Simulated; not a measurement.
# Elastic moduli, sound velocities and anisotropy of dense polycrystalline cubic boron nitride

## What is needed

Tool inserts, anvils and ultrasonic tests of cubic boron nitride call for the isotropic moduli and sound velocities of a ceramic, whereas a first-principles calculation gives the constants of one crystal. This memo carries the second to the first for the zinc-blende phase. The results do not apply to the layered hexagonal phase, whose bonding between layers is weak.

The ceramic is taken as fully dense and single-phase, with randomly oriented grains much smaller than the sound wavelength.

| quantity | symbol | value | unit | origin |
| --- | --- | --- | --- | --- |
| elastic constant C₁₁, ions relaxed, 0 K | $C_{11}$ | 823.3 | GPa | computed [1] |
| elastic constant C₁₂, ions relaxed, 0 K | $C_{12}$ | 190.6 | GPa | computed [1] |
| elastic constant C₄₄, ions relaxed, 0 K | $C_{44}$ | 474.5 | GPa | computed [1] |
| mean atomic mass | $\bar M$ | 12.409 | u | tabulated atomic mass (natural abundance) |
| volume an atom | $V_a$ | 5.7379 | Å³ | computed [1] |
| computed cubic lattice constant | $a$ | 3.5805 | Å | computed [1] |

[1] Computed: unnamed code, DFT LDA, scalar-relativistic, plane waves, PAW.

Constants: $u$ = 1.6605×10⁻²⁷ kg.

The elastic constants are static values from density-functional theory in the local-density approximation (LDA). They include the relaxation of the boron and nitrogen sublattices against each other under shear, as slow loading and sound both require. Starting structures of one or more of the runs came from the Crystallography Open Database.

The runs behind the computed values (settings):

| task | program | k mesh | cutoff | occupations | volume an atom (Å³) | gap on the mesh (eV) |
| --- | --- | --- | --- | --- | --- | --- |
| elastic | unnamed code | 10×10×10 | 420 eV | gaussian 0.02 eV | 5.7380 | 4.39 |

## Is the crystal mechanically stable?

The strain energy density $\tfrac12 C_{ij}\varepsilon_i\varepsilon_j$ must be positive for every small strain, so all eigenvalues of $C$ must be positive. For a cubic crystal these are $C_{11}+2C_{12}$ for compression, $C_{11}-C_{12}$ for two shears and $C_{44}$ for the other three. The first is three times the bulk modulus:

$$K=\frac{C_{11}+2C_{12}}{3}=\frac{823.3+2\times190.6}{3}=401.5\ \text{GPa}$$

The second is

$$C_{11}-C_{12}=823.3-190.6=632.7\ \text{GPa}$$

With $C_{44}=474.5$ GPa, all are positive and the crystal is stable against small uniform strains. This does not exclude conversion to another phase over an energy barrier.

## From one crystal to many grains

Hydrostatic pressure strains a cubic grain equally in all directions, whatever its orientation, so $K$ needs no averaging. Shear does. Random orientation spreads a macroscopic shear evenly over the five independent shears of the grain, two with modulus $(C_{11}-C_{12})/2$ and three with modulus $C_{44}$.

If all grains have the same strain, the moduli are averaged. This is Voigt's upper bound:

$$G_V=\frac{C_{11}-C_{12}+3C_{44}}{5}=\frac{632.7+3\times474.5}{5}=411.2\ \text{GPa}$$

If all grains have the same stress, the compliances are averaged, which gives Reuss's lower bound:

$$\frac1{G_R}=\frac15\left(\frac{4}{C_{11}-C_{12}}+\frac{3}{C_{44}}\right)$$

$$G_R=\frac{5\times632.7\times474.5}{4\times474.5+3\times632.7}=395.4\ \text{GPa}$$

The bounds lie 15.8 GPa apart. Hill's mean is a convention, but it can miss the value for these constants by only about 2 %:

$$G=\frac{411.2+395.4}{2}=403.3\ \text{GPa}$$

The universal anisotropy index vanishes when the bounds coincide. With $K_V/K_R=1$,

$$A^U=5\,\frac{G_V}{G_R}+\frac{K_V}{K_R}-6=5\times\frac{411.2}{395.4}+1-6=0.20$$

The anisotropy is moderate. Since $C_{44}$ exceeds half of $C_{11}-C_{12}$, a single crystal is stiffest in tension along $\langle111\rangle$, where the shear part of the strain involves only $C_{44}$, and softest along $\langle100\rangle$, where it involves only $C_{11}-C_{12}$.

## Engineering moduli and sound

For the isotropic aggregate,

$$E=\frac{9KG}{3K+G}=\frac{9\times401.5\times403.3}{3\times401.5+403.3}=906.4\ \text{GPa}$$

$$\nu=\frac{3K-2G}{2(3K+G)}=\frac{3\times401.5-2\times403.3}{2\,(3\times401.5+403.3)}=0.124$$

The density follows from the mean atomic mass and the computed volume an atom, with $1\ \text{Å}^3=10^{-30}\ \text{m}^3$:

$$\rho=\frac{\bar M u}{V_a}=\frac{12.409\times1.6605\times10^{-27}\ \text{kg}}{5.7379\times10^{-30}\ \text{m}^3}=3591\ \text{kg/m}^3$$

With the moduli in pascals, the longitudinal and transverse velocities are

$$v_l=\sqrt{\frac{K+4G/3}{\rho}}=\sqrt{\frac{(401.5+4\times403.3/3)\times10^9}{3591}}=16170\ \text{m/s}$$

$$v_t=\sqrt{\frac{G}{\rho}}=\sqrt{\frac{403.3\times10^9}{3591}}=10600\ \text{m/s}$$

| step | symbol | value | unit |
| --- | --- | --- | --- |
| Born criterion for the shear C₁₁ − C₁₂ (must be positive, as C₄₄ must) | $C_{11}-C_{12}$ | 632.7 | GPa |
| bulk modulus (Voigt and Reuss coincide in a cubic crystal) | $K$ | 401.5 | GPa |
| Voigt shear modulus | $G_V$ | 411.2 | GPa |
| Reuss shear modulus | $G_R$ | 395.4 | GPa |
| Hill shear modulus | $G$ | 403.3 | GPa |
| Young's modulus | $E$ | 906.4 | GPa |
| Poisson's ratio | $\nu$ | 0.124 | – |
| universal anisotropy index | $A^U$ | 0.20 | – |
| density | $\rho$ | 3591 | kg/m³ |
| longitudinal sound velocity | $v_l$ | 16170 | m/s |
| transverse sound velocity | $v_t$ | 10600 | m/s |

## Against measurement

| quantity | model | reference value | unit | model less reference |
| --- | --- | --- | --- | --- |
| bulk modulus, against measurement (isothermal B0 from Vinet fit to measured P-V data, H2005 ruby scale) | 401.5 | 395 (a) | GPa | +6.5 (+1.6 %) |
| computed lattice constant, against measurement (for the size of the functional's volume error) | 3.5805 | 3.6152 (b) | Å | −0.035 (−1.0 %) |

(a) Measured: "Equation of state of cubic boron nitride at high pressures and temperatures" (2007, arXiv:cond-mat/0702656); 295 K; x-ray diffraction in diamond anvil cell; single crystals in helium or neon medium; equation-of-state fit parameter; depends on the ruby pressure scale, and the quoted uncertainty is the fit error only; stated uncertainty 0.51 %.

(b) Measured: "Equation of state of cubic boron nitride at high pressures and temperatures" (2007, arXiv:cond-mat/0702656); 295 K; single-crystal x-ray diffraction; micron-sized single crystals selected from powder; stated uncertainty 0.0055 %.

The reference bulk modulus is a parameter fitted to x-ray compression data on single crystals at 295 K. The computed value is 6.5 GPa, or 1.6 %, higher. That is about three times the stated fit error, which leaves out the doubt in the ruby pressure scale. The difference between isothermal and adiabatic moduli is too small to matter: the factor $1+\alpha\gamma T$ exceeds one by well under a per cent in so stiff a crystal at room temperature.

The lattice constant suggests that the close hit rests partly on cancellation. It is 1.0 % too short, which makes the volume about 3 % too small. From $dP=-K\,dV/V$ follows $dK/K=-K'\,dV/V$, where $K'=dK/dP$ is roughly 4 in many covalent solids. The real crystal, squeezed to the computed volume, would therefore be stiffer by roughly a tenth. The calculation shows only 1.6 %, so at equal volume it must be softer than nature. This is argued from the two comparisons, not shown by a separate run.

Part of the volume error is LDA's overbinding. Part is the absence of zero-point motion and heat, which expand and soften the real crystal.

The measurement tests only the combination $C_{11}+2C_{12}$. It gives no check on either shear constant, and the cancellation found for $K$ need not repeat itself in $G$.

## Values to use and their doubt

For a dense, untextured ceramic, $E\approx900$ GPa, $K$ and $G$ both near 400 GPa, and $\nu\approx0.12$ are reasonable design values. A doubt of roughly 5 % in the moduli is a fair allowance for LDA constants of a covalent crystal. Pores and soft binder phases lower the moduli, and texture makes them depend on direction.

The velocities also carry the density error: a density 3 % too high lowers them by about 1.5 % at fixed moduli.

A better answer needs all three elastic constants measured on a single crystal, by Brillouin scattering or ultrasound. For a particular ceramic, pulse-echo velocities together with its measured density give $K$ and $G$ directly. On the computed side, the next step is to repeat the elastic constants at the measured lattice constant and with a second functional.

## The limiting input

Of the three independent moduli $K$, $C_{11}-C_{12}$ and $C_{44}$, the last has the most weight in $G$ and $E$. It supplies about 0.7 of $G_V$ and half of the compliance $1/G_R$, so $G$ varies roughly as $C_{44}^{0.6}$. Writing $1/E=1/(3G)+1/(9K)$ shows that about three quarters of a relative error in $G$ passes into $E$, and one quarter of an error in $K$.

An error of 5 % in $C_{44}$ therefore changes $G$ by about 3 %, $E$ by about 2 % and $v_t$ by about 1.5 %. Poisson's ratio is more delicate, being set by a difference between $3K$ and $2G$: the same rise in $C_{44}$ lowers it by nearly 0.01.

Measured cost of this study's runs, whether or not they are used above (LDA, BN, 2 atoms, k-mesh 10×10×10, cutoff 420 eV), all on 4 threads of Arm Neoverse V1, shared host:

| run | wall time |
| --- | --- |
| cell relaxation | 2.4 s |
| elastic constants | 4.2 s |
